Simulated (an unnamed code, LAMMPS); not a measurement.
## Molecular dynamics of a frame of liquid Li(F,Br) from 1000 K, run at 400 K (116 atoms)

How do the atoms of a frame of liquid Li(F,Br) from 1000 K, run at 400 K (116 atoms) move, and what local order do they keep?

Calculated with the unnamed code; Kohn-Sham DFT, PBE, PAW (set soft_2), plane waves.

Most raw output is cut from this account.

## Step 1: Set-up

The cell holds 116 atoms: 58 Li, 22 F and 36 Br. Its edges and angles: a = 13.992 Å, b = 13.992 Å, c = 13.992 Å, α = 90.0°, β = 90.0°, γ = 90.0°. 116 atoms (58 Li, 22 F, 36 Br) placed at random at 2.32 g/cm³, melted at 1600 K for 10 ps at fixed volume with the Lennard-Jones and Coulomb ion parameters for SPC/E (Joung and Cheatham, J. Phys. Chem. B 112, 9020 (2008)), full charges. Snapshot at the end of a hold of 15 ps at 1000 K and zero pressure.

What the set-up can't give: The starting topology of bonds comes from the classical model. The cell was made at 1000 K but the dynamics is set to 400 K: the trajectory isn't one at 1000 K. The ion parameters were fitted for water, not for melts, so the density of this cell may lie well off the real melt's. Sampling is at Γ alone, for a cell whose shortest periodic width is 14 Å.

## Step 2: Making the structure

A classical potential makes the cell.

This step: classical MD, Lennard-Jones and Coulomb ion parameters for SPC/E (Joung and Cheatham, J. Phys. Chem. B 112, 9020 (2008)), full charges (LAMMPS 22 Jul 2025 - Update 4).

Input file in.lmp:

```
# melt-quench of Li58F22Br36
units metal
atom_style charge
boundary p p p
region box block 0 13.8296 0 13.8296 0 13.8296
create_box 3 box
mass 1 6.9400   # Li
mass 2 18.9984   # F
mass 3 79.9040   # Br
create_atoms 1 random 58 488589 NULL overlap 2.04 maxtry 2000
create_atoms 2 random 22 488596 NULL overlap 2.04 maxtry 2000
create_atoms 3 random 36 488603 NULL overlap 2.04 maxtry 2000
pair_style lj/cut/coul/long 9.0
pair_modify mix arithmetic tail yes
pair_coeff 1 1 0.014602 1.4094   # Li
pair_coeff 2 2 0.000321 4.0215   # F
pair_coeff 3 3 0.001169 4.9017   # Br
set type 1 charge 1
set type 2 charge -1
set type 3 charge -1
kspace_style pppm 1.0e-4
neigh_modify delay 0 every 1 check yes
thermo_style custom step time temp pe press density
thermo_modify norm yes
timestep 0.002
thermo 100
min_style cg
minimize 1e-4 1e-4 200 2000
reset_timestep 0
velocity all create 1600 488590 mom yes dist gaussian
fix lim all nve/limit 0.05
fix lan all langevin 1600 1600 0.2 488591 zero yes
thermo 500
run 1000 post no
# [... 10 lines left out ...]
compute msd all msd com yes
thermo 1875
fix md all npt temp 1000 1000 0.2 iso 0 0 2
run 7500 post no
print "== T1000: mean square displacement over the hold $(c_msd[4]:%.2f) A^2"
unfix md
uncompute msd
write_dump all custom T1000.dump id type xs ys zs modify sort id
```

On the command line:

```console
> lmp -in in.lmp -log none -nocite
```

## Step 3: Single point at the start

The forces at the start show how far the geometry lies from a minimum of this functional.

Input file input.yaml:

```yaml
crystal:
  lattice:
    - [13.99184, 0.0, 0.0]
    - [0.0, 13.99184, 0.0]
    - [0.0, 0.0, 13.99184]
  atoms:
    - { symbol: Li, position: [0.0875, 0.92633, 0.55389] }
    - { symbol: Li, position: [0.7153, 0.48231, 0.22208] }
    - { symbol: Li, position: [0.88337, 0.92336, 0.01915] }
    - { symbol: Li, position: [0.90202, 0.69949, 0.55361] }
    - { symbol: Li, position: [0.65211, 0.72864, 0.17002] }
    - { symbol: Li, position: [0.4347, 0.70266, 0.11732] }
    - { symbol: Li, position: [0.67639, 0.7125, 0.47523] }
    - { symbol: Li, position: [0.8765, 0.35156, 0.00359] }
    - { symbol: Li, position: [0.3476, 0.32977, 0.89051] }
    - { symbol: Li, position: [0.48045, 0.36337, 0.59909] }
    - { symbol: Li, position: [0.13503, 0.05343, 0.81753] }
    - { symbol: Li, position: [0.48864, 0.8994, 0.29036] }
    - { symbol: Li, position: [0.96226, 0.08378, 0.66294] }
    - { symbol: Li, position: [0.24384, 0.23299, 0.66552] }
    - { symbol: Li, position: [0.94402, 0.2963, 0.81179] }
    - { symbol: Li, position: [0.7261, 0.22098, 0.22366] }
    - { symbol: Li, position: [0.2414, 0.63206, 0.19003] }
    - { symbol: Li, position: [0.42851, 0.86621, 0.71208] }
    - { symbol: Li, position: [0.15813, 0.27118, 0.86278] }
    - { symbol: Li, position: [0.48468, 0.22156, 0.01301] }
    - { symbol: Li, position: [0.14684, 0.73109, 0.41915] }
    - { symbol: Li, position: [0.70417, 0.32372, 0.82165] }
    - { symbol: Li, position: [0.23277, 0.70996, 0.74059] }
    - { symbol: Li, position: [0.65254, 0.31955, 0.41129] }
    - { symbol: Li, position: [0.41992, 0.6103, 0.55173] }
    - { symbol: Li, position: [0.28729, 0.3973, 0.4844] }
    - { symbol: Li, position: [0.31318, 0.30517, 0.12524] }
    - { symbol: Li, position: [0.39681, 0.12702, 0.55664] }
    - { symbol: Li, position: [0.20623, 0.81017, 0.98341] }
    - { symbol: Li, position: [0.12738, 0.03666, 0.3313] }
    - { symbol: Li, position: [0.28541, 0.4605, 0.7005] }
    - { symbol: Li, position: [0.61655, 0.19288, 0.62418] }
    - { symbol: Li, position: [0.07982, 0.29746, 0.39036] }
    - { symbol: Li, position: [0.84083, 0.95203, 0.41639] }
    - { symbol: Li, position: [0.03893, 0.55659, 0.56646] }
    - { symbol: Li, position: [0.31286, 0.89513, 0.45128] }
    - { symbol: Li, position: [0.8002, 0.14648, 0.49921] }
    - { symbol: Li, position: [0.81064, 0.12891, 0.9292] }
    - { symbol: Li, position: [0.4093, 0.95967, 0.00602] }
    - { symbol: Li, position: [0.13232, 0.04925, 0.05213] }
    - { symbol: Li, position: [0.95592, 0.86657, 0.80037] }
    - { symbol: Li, position: [0.79476, 0.49122, 0.53194] }
    - { symbol: Li, position: [0.89884, 0.38297, 0.27139] }
    - { symbol: Li, position: [0.63988, 0.03305, 0.45857] }
    - { symbol: Li, position: [0.79743, 0.59622, 0.7437] }
    - { symbol: Li, position: [0.93402, 0.74446, 0.30718] }
    - { symbol: Li, position: [0.05639, 0.50936, 0.35555] }
    - { symbol: Li, position: [0.90959, 0.13735, 0.16401] }
    - { symbol: Li, position: [0.07789, 0.60148, 0.80734] }
    - { symbol: Li, position: [0.10617, 0.89934, 0.17282] }
    - { symbol: Li, position: [0.3771, 0.13119, 0.23423] }
    - { symbol: Li, position: [0.23155, 0.59647, 0.96009] }
    - { symbol: Li, position: [0.71953, 0.95323, 0.66628] }
    - { symbol: Li, position: [0.5477, 0.36209, 0.19724] }
    - { symbol: Li, position: [0.06779, 0.29069, 0.1656] }
    - { symbol: Li, position: [0.52248, 0.48688, 0.94551] }
    - { symbol: Li, position: [0.70178, 0.0076, 0.11245] }
    - { symbol: Li, position: [0.92052, 0.64229, 0.02427] }
    - { symbol: F, position: [0.24532, 0.3396, 0.76685] }
    - { symbol: F, position: [0.83816, 0.06038, 0.06286] }
    - { symbol: F, position: [0.98555, 0.62526, 0.4442] }
    - { symbol: F, position: [0.01459, 0.95568, 0.69454] }
    - { symbol: F, position: [0.42854, 0.36476, 0.01763] }
    - { symbol: F, position: [0.27933, 0.71603, 0.06788] }
    - { symbol: F, position: [0.64469, 0.1835, 0.4739] }
    - { symbol: F, position: [0.06285, 0.19293, 0.76499] }
    - { symbol: F, position: [0.36741, 0.25721, 0.59021] }
    - { symbol: F, position: [0.68444, 0.3432, 0.26465] }
    - { symbol: F, position: [0.19115, 0.58519, 0.71395] }
    - { symbol: F, position: [0.0512, 0.04291, 0.16761] }
    - { symbol: F, position: [0.37979, 0.47454, 0.58543] }
    - { symbol: F, position: [0.45919, 0.23253, 0.17073] }
    - { symbol: F, position: [0.16747, 0.87249, 0.412] }
    - { symbol: F, position: [0.76565, 0.01655, 0.53749] }
    - { symbol: F, position: [0.03508, 0.37982, 0.29035] }
    - { symbol: F, position: [0.16779, 0.6973, 0.88362] }
    - { symbol: F, position: [0.839, 0.27394, 0.90113] }
    - { symbol: F, position: [0.88066, 0.5744, 0.62133] }
    [... 32 atom lines left out ...]
    - { symbol: Br, position: [0.08823, 0.73019, 0.20588] }
    - { symbol: Br, position: [0.0081, 0.07842, 0.47977] }
    - { symbol: Br, position: [0.52605, 0.27625, 0.77759] }
    - { symbol: Br, position: [0.41712, 0.03336, 0.38251] }
    - { symbol: Br, position: [0.64915, 0.1878, 0.0489] }
    - { symbol: Br, position: [0.83477, 0.78923, 0.13918] }
kpoints:
  mp_grid: { grid: [1, 1, 1] }
hamiltonian:
  xc: pbe
scf:
  occupations: { method: fixed }
output:
  forces: true
```

On the command line:

```console
> dft run input.yaml --threads 4 --pin off --max-ram 8192MiB --backend cpu --events-out ev --progress --plain --runs-dir out
```

The job ended after 13 s (4 threads of Intel Xeon 6975P-C (Granite Rapids), shared host; peak memory 3 GiB; 50 s of CPU time).

Read from the output:

```yaml
free_energy: -130008.2830 eV
free_energy_per_atom: -1120.7611 eV/atom
scf_cycles: 10
r_m_s_force_component: 0.3584 eV/Å
longest_force: 1.268 eV/Å
fermi_energy: 0.2612 eV
```

The r.m.s. force component of 0.36 eV/Å sets the starting point.

Length of the force by element:

```
element  coordination  atoms  mean length of the force (eV/Å)  spread   least   most
     Br           all     36                            0.390   0.183  0.0686  0.862
      F           all     22                            0.628   0.286   0.224   1.27
     Li           all     58                            0.636   0.266  0.0563   1.18
```

## Step 4: Dynamics started at 400 K

A Langevin thermostat couples each atom to a heat bath, at the price of damped dynamics. The time step is 1.0 fs.

Edit input.yaml of step 3 so:

```diff
@@ -15 +15,8 @@
   forces: true
+md:
+  timestep: 1.0
+  n_steps: 204
+  ensemble: nvt_langevin
+  temperature: 400
+  initial_velocities: maxwell_boltzmann
+  seed: 8370
```

The job ended after 27 min (4 threads; peak memory 3.2 GiB; 1.7 h of CPU time).

The program notes that it switched symmetry off.

The trajectory, sampled:

```
time (fs)  T (K)  potential (meV/atom)
      0.0    397                   0.0
     14.0    472                 -13.3
     27.0    557                 -25.8
     41.0    614                 -28.5
     54.0    621                 -35.2
     68.0    506                 -31.6
     82.0    525                 -33.3
     95.0    536                 -44.4
    109.0    487                 -38.6
    122.0    464                 -41.5
    136.0    501                 -45.1
    150.0    504                 -46.4
    163.0    543                 -48.5
    177.0    517                 -49.1
    190.0    518                 -49.0
    204.0    442                 -44.1
```

Mean square displacement from the first frame to the last: Li 0.86 Å², F 0.31 Å², Br 0.22 Å².

The mean square displacement by time lag:

```
time lag (fs)  Br (Å²)   F (Å²)  Li (Å²)
          1.0   1.5e-5   6.9e-5   2.0e-4
          5.0   3.7e-4  0.00171  0.00486
          9.0  0.00119  0.00543   0.0154
         13.0  0.00246   0.0111   0.0313
         17.0  0.00415   0.0184   0.0516
         22.0  0.00683   0.0296   0.0816
         26.0  0.00939   0.0398    0.108
         30.0   0.0123   0.0509    0.135
         34.0   0.0155   0.0626    0.163
         38.0   0.0191   0.0746    0.190
         43.0   0.0239   0.0898    0.222
         47.0   0.0280    0.102    0.246
         51.0   0.0324    0.114    0.268
         55.0   0.0369    0.125    0.289
         59.0   0.0417    0.136    0.308
         64.0   0.0479    0.150    0.330
         68.0   0.0531    0.160    0.347
         72.0   0.0584    0.170    0.362
         76.0   0.0638    0.179    0.376
         80.0   0.0693    0.188    0.390
         85.0   0.0764    0.198    0.407
         89.0   0.0821    0.206    0.420
         93.0   0.0879    0.213    0.432
         97.0   0.0938    0.220    0.443
        102.0    0.101    0.227    0.456
```

Over the second half of 204 fs the temperature averages 502 K with swings of 26 K r.m.s. From first frame to last Li has the largest mean square displacement, 0.86 Å² at the end; the farthest move is 2.20 Å. The mean temperature of 502 K lies well off the 400 K of the input, so the thermostat hasn't yet brought the run to equilibrium. The count of bonds goes from 237 in the first frame to 223 in the last, by one set of cutoffs: 41 pairs passed out of them and 27 came within. The run spans 0.20 ps, too short for its means to be equilibrium values.

## Step 5: Local order late in the run

The g(r) is a mean over the second half; what follows it is taken at the last frame.

Bonds before and after, by the cutoffs listed below:

```
 pair  bonds before  bonds after  mean before (Å)  mean after (Å)  spread before (Å)  spread after (Å)
Li-Br           158          147            2.754           2.740              0.237             0.264
 Li-F            79           76            2.133           1.925              0.128             0.148
```

Density 2.24 g/cm³, 23.61 Å³ an atom.

Mean of 14 frames. Pair distribution functions g(r), in bins of 0.2 Å:

```
r (Å)  total  Li-Li  Li-Br  Li-F  Br-Br  Br-F   F-F
 1.60   0.18   0.00   0.00  0.96   0.00  0.00  0.00
 1.80   1.65   0.00   0.00  8.67   0.00  0.00  0.00
 2.00   1.12   0.00   0.00  5.92   0.00  0.00  0.00
 2.20   0.42   0.02   0.23  1.81   0.00  0.00  0.00
 2.40   0.86   0.13   2.30  0.58   0.00  0.00  0.00
 2.60   1.14   0.42   3.12  0.32   0.00  0.00  0.00
 2.80   1.14   1.18   2.40  0.26   0.00  0.02  1.31
 3.00   1.03   1.64   1.40  0.18   0.00  0.36  3.01
 3.20   1.04   1.65   0.99  0.32   0.00  1.74  1.60
 3.40   1.15   1.73   0.81  0.34   0.19  2.73  1.59
 3.60   1.00   1.12   0.74  0.47   0.35  2.67  1.58
 3.80   0.94   1.10   0.51  0.52   1.00  2.32  1.08
 4.00   1.06   0.78   0.56  0.72   2.63  2.27  0.78
 4.20   0.96   0.83   0.70  0.85   2.67  0.98  0.15
 4.40   1.00   0.85   0.81  0.97   2.25  1.12  0.31
 4.60   1.02   0.91   0.91  1.32   1.42  0.84  0.55
 4.80   0.99   0.91   1.06  1.31   1.00  0.56  0.51
 5.00   1.03   1.00   1.16  1.29   0.99  0.51  0.54
 5.20   1.00   0.96   1.21  1.22   0.49  0.56  1.04
 5.40   0.91   0.88   1.13  0.98   0.64  0.44  1.02
 5.60   1.00   1.04   1.11  1.15   0.71  0.56  1.05
 5.80   0.95   0.98   1.00  1.19   0.48  0.64  1.21
 6.00   1.04   1.06   1.10  1.15   0.75  0.83  1.29
 6.20   1.01   1.03   1.09  0.93   0.90  0.78  1.65
 6.40   0.99   1.10   0.95  0.85   0.86  0.99  1.45
 6.60   0.99   1.01   0.91  0.83   1.18  1.17  1.11
 6.80   0.99   1.01   0.91  0.87   0.90  1.40  1.19
```

Bonds by pair of elements; cutoffs follow the first minimum of g(r), held within bounds set by covalent radii, and pairs that aren't listed don't count as bonded:

```
pair A-B  cutoff (Å)  bonds  mean length (Å)  spread (Å)  shortest (Å)  B about A  A about B
   Li-Br         3.3    147             2.74       0.264          2.25       2.53       4.08
    Li-F        2.46     76             1.93       0.148          1.62       1.31       3.46
```

How many atoms have how many bonded neighbours:

```
element  mean   3   4   5
     Br  4.08   8  17  11
      F  3.46  12  10   0
     Li  3.85  16  35   7
```

Bond angles, per cent of each kind in bins of 5°:

```
angle (°)  Li-Br-Li  Br-Li-F  Br-Li-Br  Li-F-Li  F-Li-F
    50–55       1.7      0.0       0.0      0.0     0.0
    55–60       2.5      0.0       0.0      0.0     0.0
    60–65       5.9      0.0       0.0      0.0     0.0
    65–70       6.4      0.6       0.0      0.0     0.0
    70–75       5.9      2.3       0.8      1.0     0.0
    75–80       5.5      5.8       3.1      1.0     0.0
    80–85       7.6      7.0       6.2      5.2     0.0
    85–90       3.8      9.9       7.7      4.2     3.9
    90–95       4.7      7.6       8.5      9.4     7.7
   95–100       5.9     11.6      13.1      9.4    15.4
  100–105       5.9     14.0      10.0     14.6     7.7
  105–110       3.8      7.0       6.2      6.2     0.0
  110–115       2.1      5.8       8.5      9.4     3.9
  115–120       4.7      5.8       7.7      9.4    11.5
  120–125       4.2      5.8       7.7     10.4     3.9
  125–130       3.8      5.8       6.2      4.2     3.9
  130–135       5.5      1.7       2.3      4.2     3.9
  135–140       3.4      1.7       2.3      3.1    11.5
  140–145       2.5      3.5       2.3      3.1    11.5
  145–150       3.0      1.2       0.0      2.1     3.9
  150–155       4.2      1.2       0.8      1.0     3.9
  155–160       1.7      0.0       0.8      2.1     3.9
  160–165       1.7      0.6       1.5      0.0     3.9
  165–170       1.3      0.0       1.5      0.0     0.0
  170–175       2.1      1.2       3.1      0.0     0.0
```

Bond angles (no mean is given where the spread exceeds 20°):

```
   angle  count  mean (°)  spread (°)
Li-Br-Li    236         -           -
 Br-Li-F    172         -           -
Br-Li-Br    130         -           -
 Li-F-Li     96       111        18.4
  F-Li-F     26         -           -
```

Bond length by coordination (bonds to H left out):

```
element  coordination  atoms  mean bond length (Å)
     Br             3      8                  2.66
     Br             4     17                  2.73
     Br             5     11                  2.78
      F             3     12                  1.88
      F             4     10                  1.97
     Li             3     16                  2.36
     Li             4     35                  2.47
     Li             5      7                  2.56
```

First main peaks of g(r), for some of the pairs, lie near 2.6 Å (Li-Br), 1.8 Å (Li-F), 4.3 Å (Br-Br) and 2.9 Å (F-F). By these cutoffs 47 % of Br atoms have 4, 55 % of F atoms have 3 and 60 % of Li atoms have 4 bonded neighbours.

[end of part 1 of 2]

[Logs are printed without paths, hosts, clocks, repeated set-up lines and the standing remarks that a program may print on its own settings, such as how far it seeks lower states.]

[Hosts, paths, dates, database ids (printed as entryN), source tags and the programs' standing remarks are cut or masked in the printed files.]
